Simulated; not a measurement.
# Ga2O3 (R-3c): V_Ga-H, q = 0, part 2 of 2

Aim: the structure, spin and electronic states of V_Ga-H in Ga2O3 (R-3c) with charge 0. The model is a cell of 80 host atoms with 1 Ga taken out and 1 H put in.

Plane-wave PAW DFT, PBEsol; relaxation and single points of a defect supercell.

So far, integral of the absolute spin density (μB): step 2 (geometry, PBEsol) 2.22.

## Step 3: Single point

Level of this step: plane-wave PAW DFT, PBEsol; single point of a neutral defect supercell on the structure relaxed with PBEsol; PAW set soft_1.

The relaxed structure is kept and the sampling changed to a 2×2×2 shifted mesh. This run also reports how far each state near the gap is spread, and the spin density at the nuclei.

The sampling is now a 2×2×2 shifted mesh.

Input file q0_M2.point/input.yaml:

```yaml
crystal:
  checkpoint: "../q0_M2.relax.run"
  host: checkpoint
basis:
  ecutwfc: 420
  xc_grid: 2
hamiltonian:
  xc: pbesol
  pseudopotentials: { kind: paw, paw: { folder: soft_1 }, xc_functional: pbe }
kpoints:
  mp_grid: { grid: [2, 2, 2], shift: [0.5, 0.5, 0.5] }
magnetization:
  spin_polarized: true
  initial_magnetization: 2
  spin_locking: { lock_magnetization: hard }
scf:
  occupations: { method: fermi_dirac, width: 0.01 }
  max_iter: 80
output:
  forces: true
  eigenvalues: true
  charged_corrections:
    epsilon: [4.48, 4.48, 4.34]
    static_epsilon: [13.08, 13.08, 18.82]
    defect_position: [0.572138, 0.572138, 0.572138]
  eigenstates: { localisation: true }
  populations: true
  efg: {}
  band_densities: [{ bands: [v1, v1] }, { bands: [c1, c1] }]
  write_density: true
  write_potential: true
  volumetric_format: npy
  elf: true
checkpoint:
  read: "../q0_M2.relax.run"
  write: "../q0_M2.point.run"
  compress: false
  write_wavefunctions: false
  write_every: 100000
```

Launch:

```sh
$ dft run input.yaml --threads 4 --pin off --max-ram 15073MiB --backend cpu --events-out ev --progress --plain --runs-dir out
```

Numbers of over 12 decimals in the logs are rounded to 6 here.

Output:

```text
[...]
crystal.checkpoint: the structure is that of <dir>, a `relax` run, at its step 8: its result, under pbesol at a charge of 0 e; 80 atoms read, 0 with a starting moment; crystal.structure_sha256 for this input is
[...]
Crystal: 80 atoms, lattice volume = 776.784 Å³
Basis set: ecut = 420 eV, 15215 PW (Γ), exchange–correlation on 144×144×144 points (8 copies of the dense FFT grid, shifted against one another)
Bands: 427, of which v1, the nominal top of the filled ones, is band 346 counted from 1 (345 counted from 0)
Symmetry: 1 space group operations
[...]
k-points: 4 of 8 (time reversal used)
[...]
Stability of the state it starts from, as read at its close in the collinear treatment: not read negative (Ritz values of 1 − χ₀K, real part plus size of imaginary part, from 1.0 to 1.1, by its mixing steps under no symmetry); [...]
Starting moments: Σ|m| = 2 μB on 80 of 80 sites; this step starts from the density that it was given
[...]
iter 1 solved again at ethr=2.77e-5 eV; its pass at ethr=3.10e-3 eV (dr2=1.92e-1 eV) is discarded
SCF iter   1: F=—  HF=-143000.305700 eV  |F-HF|=—  |Δ(HF+E_count)|=         —  Δρ=4.29e-3 (↑4.82e-4 ↓4.29e-3)  dr2=1.90e-1  dr2_m=3.26e-2  M=2.000 μB ∫|m|=2.204 μB  β_m=0.30  ethr=2.77e-5  ⟨swp⟩=6.0  Hψ=17815  notcnv=0  defer=2
[...]
spin=Collinear: Kerker preconditioning applied to the charge; magnetization (m = ρ↑ − ρ↓) channel mixes plain (no charge-response kernel on spin).
SCF iter   2: F=—  HF=-143000.303088 eV  |F-HF|=—  |Δ(HF+E_count)|=   2.61e-3  Δρ=2.71e-3 (↑6.94e-4 ↓2.71e-3)  dr2=7.63e-2  dr2_m=1.00e-2  M=2.000 μB ∫|m|=2.204 μB  β_m=0.25  ethr=2.75e-5  ⟨swp⟩=2.4  Hψ=4161  notcnv=0  defer=1
[...]
SCF iter  19: F=-143000.297801 eV  HF=-143000.297801 eV  |F-HF|=1.02e-9  |Δ(HF+E_count)|=  2.91e-10  Δρ=3.34e-7 (↑8.62e-8 ↓3.34e-7)  dr2=1.39e-9  dr2_m=1.67e-10  M=2.000 μB ∫|m|=2.202 μB  ethr=1.49e-12  ⟨swp⟩=6.1  Hψ=14947  notcnv=0
SCF 1 converged in 19 iterations: F = -143000.297801 eV  dr2 = 1.39e-9
[...]
SCF converged after 19 iterations
[...]
Magnetization: 2.0000 μB (347.0000 up, 345.0000 down)
Absolute magnetization: 2.1990 μB (∫|ρ↑−ρ↓|, with the PAW one-centre terms)
[...]
Per-site moments (μB) at R_I (Å): [(1.4006773148255757e-5, 0.796210), (0.000164871, 0.794102), (-7.693001672786617e-6, 0.793733), [... 77 left out ...]
Free energy (F): -143000.297801 eV
[...]
Internal energy: -143000.291196 eV  (E = F + TS)
E sigma→0 (E₀):  -143000.294499 eV
Entropy (-TS):   -0.006604 eV (-0.083 meV/atom)
Fermi energy:    8.741692 (↑ 10.208210, ↓ 8.741692) eV
[...]
--- Forces (eV/Å), atoms counted from 1 ---
  atom   1  Ga     0.00039981    -0.00245371    -0.00407801
  atom   2  Ga    -0.00771753     0.00215101    -0.00397432
  [... 8 atoms left out ...]
  atom  11  Ga     0.03776496     0.03326850    -0.05128719
  [... 23 atoms left out ...]
  atom  35  O     -0.04387128     0.03438387     0.00244588
  [... 3 atoms left out ...]
  atom  39  O     -0.01142820     0.01993145    -0.03625850
  [... 1 atom left out ...]
  atom  41  Ga    -0.04512761    -0.00967068    -0.01131775
  [... 15 atoms left out ...]
  atom  57  O     -0.03165171    -0.00534958     0.02808922
  [... 2 atoms left out ...]
  atom  60  O      0.00224264     0.02933040    -0.02768001
  [... 5 atoms left out ...]
  atom  66  O     -0.00899424     0.02375311     0.00340699
  [... 1 atom left out ...]
  atom  68  O     -0.00559098    -0.01600805    -0.02538283
  [... 4 atoms left out ...]
  atom  73  Ga     0.05279991    -0.01951272    -0.04850984
  [... 6 atoms left out ...]
  atom  80  H      0.05599281    -0.01441914     0.00480684
  max |Σ_I F_I| component: 7.62e-6 eV/Å
--- PAW observables at the nuclei: V_zz in 10²¹ V/m², potentials from the cell's mean, atoms counted from 1 ---
  [... 20 lines on atoms farther from the defect left out ...]
  atom  11  Ga V_zz =    +1.977548   η = 0.7556   by run symmetry: allowed
            electrostatic potential = -4134.392844 V   contact ρ = 191119.946035 e/Å³   contact ρ_s (e/Å³): all electrons -0.405586, valence -0.398485
  [... 46 lines on atoms farther from the defect left out ...]
  atom  35  O  V_zz =    +9.006882   η = 0.7552   by run symmetry: allowed
[...]
atom  39  O  V_zz =    -4.656575   η = 0.6089   by run symmetry: allowed
[...]
atom  41  Ga V_zz =    +1.860782   η = 0.5220   by run symmetry: allowed
[...]
atom  57  O  V_zz =    -5.678790   η = 0.5536   by run symmetry: allowed
[...]
atom  60  O  V_zz =    -2.246691   η = 0.8957   by run symmetry: allowed
[...]
atom  66  O  V_zz =    -4.402789   η = 0.1213   by run symmetry: allowed
[...]
atom  68  O  V_zz =    -4.834958   η = 0.7784   by run symmetry: allowed
[...]
atom  73  Ga V_zz =    +1.261631   η = 0.1960   by run symmetry: allowed
[...]
atom  80  H  V_zz =    +3.585298   η = 0.0448   by run symmetry: allowed
[...]
--- Band table (eV; the first three rows and the last of 8) ---
[...]
[... further k-points left out ...]
--- Löwdin populations: 80 sites ---
  site symbol       q [e]    m [muB]
     0     Ga     11.9806    -0.0017
     1     Ga     11.9784    -0.0012
  [... 8 atoms left out ...]
    10     Ga     11.9747    -0.0120
  [... 23 atoms left out ...]
    34      O      6.5877     0.0064
  [... 3 atoms left out ...]
    38      O      6.5909     0.2123
  [... 1 atom left out ...]
    40     Ga     11.9724    -0.0135
  [... 15 atoms left out ...]
    56      O      6.5612     0.3358
  [... 2 atoms left out ...]
    59      O      6.5447     0.3129
  [... 5 atoms left out ...]
    65      O      6.5751     0.2942
  [... 1 atom left out ...]
    67      O      6.6026     0.1804
  [... 4 atoms left out ...]
    72     Ga     11.9768    -0.0123
  [... 6 atoms left out ...]
    79      H      0.5902    -0.0019
  spilling = 0.002525 (of n_electrons = 692.000000)
--- Band densities, each state counted as filled ---
  window                                       electrons  max residual (eV)  cut levels
  bands: [v1, v1]                    1.000000 + 1.000000             3.2e-7           0
  bands: [c1, c1]                    1.000000 + 1.000000             9.0e-5           0
```

The job ended after 7.9 min (4 threads of Arm Neoverse V1, shared host; peak memory 6.3 GiB; 31 min of CPU time).

Under PBEsol at a 2×2×2 shifted mesh the largest force component on this structure is 0.09 eV/Å.

From eigenstates.tsv, first k-point; energies on the run's zero. The participation number counts the atoms that a state is spread over, of 80; bands count from 0.

```
spin  band  energy (eV)  occupation  participation  largest share on  share
down   339        8.437        1.00           37.3               O79   0.06
down   340        8.462        1.00           36.6               O59   0.05
down   341        8.492        1.00           37.3               O75   0.05
down   342        8.541        1.00           18.8               O57   0.15
down   343        8.681        1.00           13.7               O39   0.19
down   344        8.726        0.83            9.2               O68   0.28
down   345        8.757        0.17            7.5               O60   0.30
down   346        8.908        0.00            7.7               O57   0.24
down   347       11.898        0.00           78.9               Ga3   0.02
down   348       13.699        0.00           78.8               Ga2   0.02
down   349       14.774        0.00           54.8              Ga21   0.05
  up   341        8.400        1.00           35.1               O79   0.08
  up   342        8.415        1.00           37.9               O59   0.06
  up   343        8.427        1.00           36.5               O74   0.06
  up   344        8.445        1.00           35.9               O75   0.07
  up   345        8.469        1.00           27.4               O39   0.12
  up   346        8.496        1.00           13.3               O68   0.23
  up   347       11.870        0.00           78.8               Ga3   0.02
  up   348       13.670        0.00           78.9               Ga2   0.02
  up   349       14.757        0.00           56.2              Ga21   0.05
  up   350       14.776        0.00           59.5              Ga14   0.04
  up   351       14.800        0.00           52.0               Ga3   0.05
```

Valence electrons by atom (Löwdin), nearest atoms first, with the excess over far atoms of the same element, which can also hold differences between inequivalent host sites (the log counts sites from 0):

```
atom  distance from the centre (Å)  electrons  excess
 H80                          1.07      0.590       -
 O35                          1.94      6.588  -0.053
 O66                          2.03      6.575  -0.065
 O57                          2.04      6.561  -0.079
 O68                          2.21      6.603  -0.038
 O60                          2.22      6.545  -0.096
 O39                          2.23      6.591  -0.049
Ga73                          2.73     11.977  -0.002
```

The largest moments in the atoms' spheres: O57 0.28, O60 0.26, O66 0.24, O39 0.17, O68 0.15, O5 0.10 μB.

Contact couplings A = (2/3) μ0 ge μB gN μN ρs / (2S h), for each element's most abundant magnetic isotope:

```
atom  isotope  distance from the centre (Å)  contact spin density (e/Å³)  A (MHz)
Ga41     69Ga                          2.84                       -0.437    -34.9
Ga11     69Ga                          2.86                       -0.406    -32.3
Ga12     69Ga                          3.66                       -0.394    -31.4
Ga73     69Ga                          2.73                       -0.363    -28.9
 Ga4     69Ga                          6.00                       -0.337    -26.9
Ga52     69Ga                          3.71                       -0.322    -25.7
Ga42     69Ga                          3.65                       -0.314    -25.0
Ga54     69Ga                          3.31                       -0.301    -24.0
Ga64     69Ga                          3.31                       -0.290    -23.1
Ga32     69Ga                          3.70                       -0.265    -21.1
```

Spin density in the ab plane at fractional z = 0.572, through the centre, with atoms of Ga and O and H within 0.45 Å of it.

Values in units of 1e-2 e/Å³, 13 rows by 16 columns, each cell a mean:
```
 0.0  0.0  0.0  0.0  0.1  0.1  0.0  0.0  0.0  0.0  0.0  0.0  0.1  0.3  0.0  0.0
 0.0  0.0  0.0  0.0  0.0  0.0  0.0  0.0  0.1  0.0  0.0  0.0  0.0  0.0  0.0  0.0
 0.0  0.0  0.0  0.0  0.0  0.1  0.0 -0.1  0.0  0.2  0.0  0.0  0.0  0.3  0.1  0.0
 0.0  0.0  0.0  0.0  0.0  0.4  0.3  0.0  0.0  0.3  0.0 -0.1  0.1  0.8  0.6  0.0
 0.0  0.0  0.0  0.0  0.0  0.1  0.2  0.0 -0.1  0.0  0.1 -0.1 -0.1  0.3  0.4  0.0
 0.0  0.2  0.0  0.0  0.2  0.1  0.0  0.0 -0.1 -0.1  0.0  0.7  0.4  1.1  0.1  0.0
 0.0  0.0  0.0  0.0  0.4  0.5  0.1  0.0  0.1  0.1 -0.1  1.2  3.9  5.8  2.5  0.0
 0.0  0.0  0.0  0.0  0.0  0.0  0.0  0.0  0.1  0.2  0.0  0.0  0.7  0.4  1.1  0.2
 0.0  0.0  0.0  0.0  0.0  0.0  0.0  0.0  0.0  0.0  0.0  0.0  0.0  0.0 -0.1  0.0
 0.0  0.1  0.0  0.0  0.0  0.1  0.0  0.0  0.1  0.2  0.0  0.0  0.0  0.2  0.1  0.0
 0.0  0.0  0.0  0.0  0.0  0.1  0.1  0.0  0.0  0.0  0.0  0.0  0.0  0.1  0.1  0.0
 0.0  0.0  0.0  0.0  0.0  0.0  0.0  0.0  0.0  0.1  0.0  0.0  0.0  0.0  0.0  0.0
 0.0  0.0  0.0  0.1  0.2  0.0  0.0  0.0  0.0  0.1  0.0  0.0  0.1  0.1  0.0  0.0
```
Columns run along a (10.7 Å), rows up along b (10.7 Å). Atoms in or near the plane, at fractional coordinates: Ga at (0.07, 0.07), O at (0.37, 0.22), O at (0.28, 0.48), Ga at (0.07, 0.57), O at (0.37, 0.72), O at (0.28, 0.97), Ga at (0.57, 0.07), O at (0.87, 0.22), O at (0.87, 0.72), O at (0.78, 0.97), H at (0.47, 0.62).

Valence density in the ab plane at fractional z = 0.572, through the centre, with atoms of Ga and O and H within 0.45 Å of it. It is the smooth field of the valence electrons, not physical close to the nuclei.

Ten steps, logarithmic in the rise over the least value, from '_' (0 e/Å³) to '@' (28 e/Å³), each cell a mean:
```
____..........::==++==::..________..........::==++==::______
______________..::----::..__________________..::----::..____
__________________........______________________........____
____________________________________________________________
..........____....::....______..........____....::....______
....::::::......::====--..______..::::::......::====--..____
__..::::::......::==**++--..______..::::::::..::==++++--..__
..................--==++==::..______............::==++==::..
==++==::............::------::____________........::::--::::
++@@@@**::..........__....::::..__________........____....::
--##@@%%==..::----::..____________________..::--::..______..
..::++++--..::==++++--..__________________..::====--..______
____..........::==++==::____________________..--====--..____
______________..::----::..____________________..::--::..____
__________________........______________________........____
____________________________________________________________
..........____....::....______..........____....::....______
....::::........::--==--..____....::::::......::====--..____
....::::::::::::::==++++--..__....::::::::....::==++++--..__
..................::==++==::....................::==++==--..
==++==::............::----::::==++==::............::----::::
++@@@@**::..........____....::++@@@@**::..........____....::
::##@@%%==::::----::..______..::##@@%%==..::----::..________
__::++++--::::==++++--..______..::++++--::::--++++--..______
```
Columns run along a (10.7 Å), rows up along b (10.7 Å). Atoms in or near the plane, at fractional coordinates: Ga at (0.07, 0.07), O at (0.37, 0.22), O at (0.28, 0.48), Ga at (0.07, 0.57), O at (0.37, 0.72), O at (0.28, 0.97), Ga at (0.57, 0.07), O at (0.87, 0.22), O at (0.87, 0.72), O at (0.78, 0.97), H at (0.47, 0.62).

ELF in the ab plane at fractional z = 0.572, through the centre, with atoms of Ga and O and H within 0.45 Å of it. It is the smooth field of the valence electrons, not physical close to the nuclei.

Values, 13 rows by 16 columns, each cell a mean:
```
0.12 0.17 0.13 0.22 0.65 0.79 0.46 0.05 0.11 0.17 0.13 0.21 0.63 0.78 0.46 0.05
0.08 0.09 0.07 0.03 0.11 0.28 0.24 0.08 0.09 0.09 0.07 0.04 0.11 0.26 0.22 0.08
0.37 0.45 0.17 0.11 0.46 0.55 0.25 0.08 0.35 0.48 0.19 0.13 0.49 0.55 0.24 0.09
0.21 0.55 0.39 0.16 0.49 0.79 0.72 0.23 0.15 0.52 0.36 0.17 0.46 0.79 0.71 0.23
0.12 0.16 0.19 0.13 0.17 0.48 0.74 0.76 0.15 0.08 0.14 0.13 0.16 0.48 0.72 0.39
0.09 0.03 0.13 0.45 0.63 0.33 0.18 0.52 0.27 0.02 0.04 0.37 0.61 0.35 0.16 0.17
0.14 0.14 0.15 0.40 0.76 0.79 0.34 0.03 0.05 0.04 0.02 0.30 0.76 0.79 0.41 0.05
0.06 0.13 0.09 0.08 0.34 0.58 0.39 0.06 0.05 0.07 0.03 0.03 0.27 0.55 0.45 0.08
0.23 0.19 0.09 0.08 0.22 0.23 0.12 0.09 0.25 0.20 0.08 0.08 0.24 0.24 0.13 0.09
0.35 0.62 0.28 0.17 0.57 0.77 0.50 0.11 0.35 0.64 0.30 0.16 0.57 0.77 0.52 0.11
0.15 0.33 0.32 0.15 0.28 0.72 0.77 0.35 0.15 0.35 0.34 0.15 0.28 0.72 0.77 0.37
0.08 0.07 0.13 0.25 0.30 0.23 0.46 0.30 0.08 0.07 0.13 0.24 0.31 0.23 0.46 0.32
0.14 0.07 0.13 0.52 0.78 0.63 0.14 0.07 0.14 0.07 0.13 0.50 0.78 0.63 0.15 0.07
```
Columns run along a (10.7 Å), rows up along b (10.7 Å). Atoms in or near the plane, at fractional coordinates: Ga at (0.07, 0.07), O at (0.37, 0.22), O at (0.28, 0.48), Ga at (0.07, 0.57), O at (0.37, 0.72), O at (0.28, 0.97), Ga at (0.57, 0.07), O at (0.87, 0.22), O at (0.87, 0.72), O at (0.78, 0.97), H at (0.47, 0.62).

From the caveats of place-levels on the PBEsol run of this state at a 2×2×2 shifted mesh, each cut to its opening words:

- charge 0 (2 μB): its displacements don't fall off away from the defect: farther atoms stand 0.016 Å off the host's places

## Step 4: Outcome

```json
{"charge": "0", "total moment": "2.00 μB, locked in the input", "energy gained in the first finished relaxation of this state as set up": "2.15 eV, from the start as set up", "largest displacement from the places given at the start": "0.35 Å", "atoms nearest to the centre": "H 1.07, O 1.94, O 2.03, O 2.04, O 2.21, O 2.22, O 2.23 Å", "states at the filling edge": "filled in part", "largest moment in an atom's sphere": "0.28 μB on O57; 1 other comes within a tenth of that"}
```

In words: At charge 0 the cell relaxes by 2.15 eV from its start (a figure that depends in part on that start) in its first finished relaxation; after the last one (PBEsol) atoms stand up to 0.35 Å from the places given at the start. place-levels (PBEsol) holds charge 0 at 2 μB (lowest) and 0 μB (0.14 eV over the lowest), and puts (+1/0) at -0.07 eV and (0/−1) at 0.32 eV above the valence top, with a gap of 2.70 eV. The energy fell by 2.149 eV from the randomly displaced start; against the sites as typed, H80 ends farthest off, by 0.35 Å, once the mean shift is taken out. Under PBEsol at a 2×2×2 shifted mesh, some levels at the filling edge are filled in part, under a smearing of 0.01 eV. What this leaves open: PBEsol makes the gap too small and tends to spread out bound carriers.

[Logs are printed without paths, hosts, clocks, repeated set-up lines and the standing remarks that a program may print on its own settings, such as how far it seeks lower states.]

[Hosts, paths, dates, database ids (printed as entryN), source tags and the programs' standing remarks are cut or masked in the printed files.]

[A defect's name tells the site on which it was built; relaxed atoms can leave that site.]

[For some hosts the program warned that the k-mesh of the response run may be too coarse for force constants and the static dielectric constant; such warnings are not shown here.]
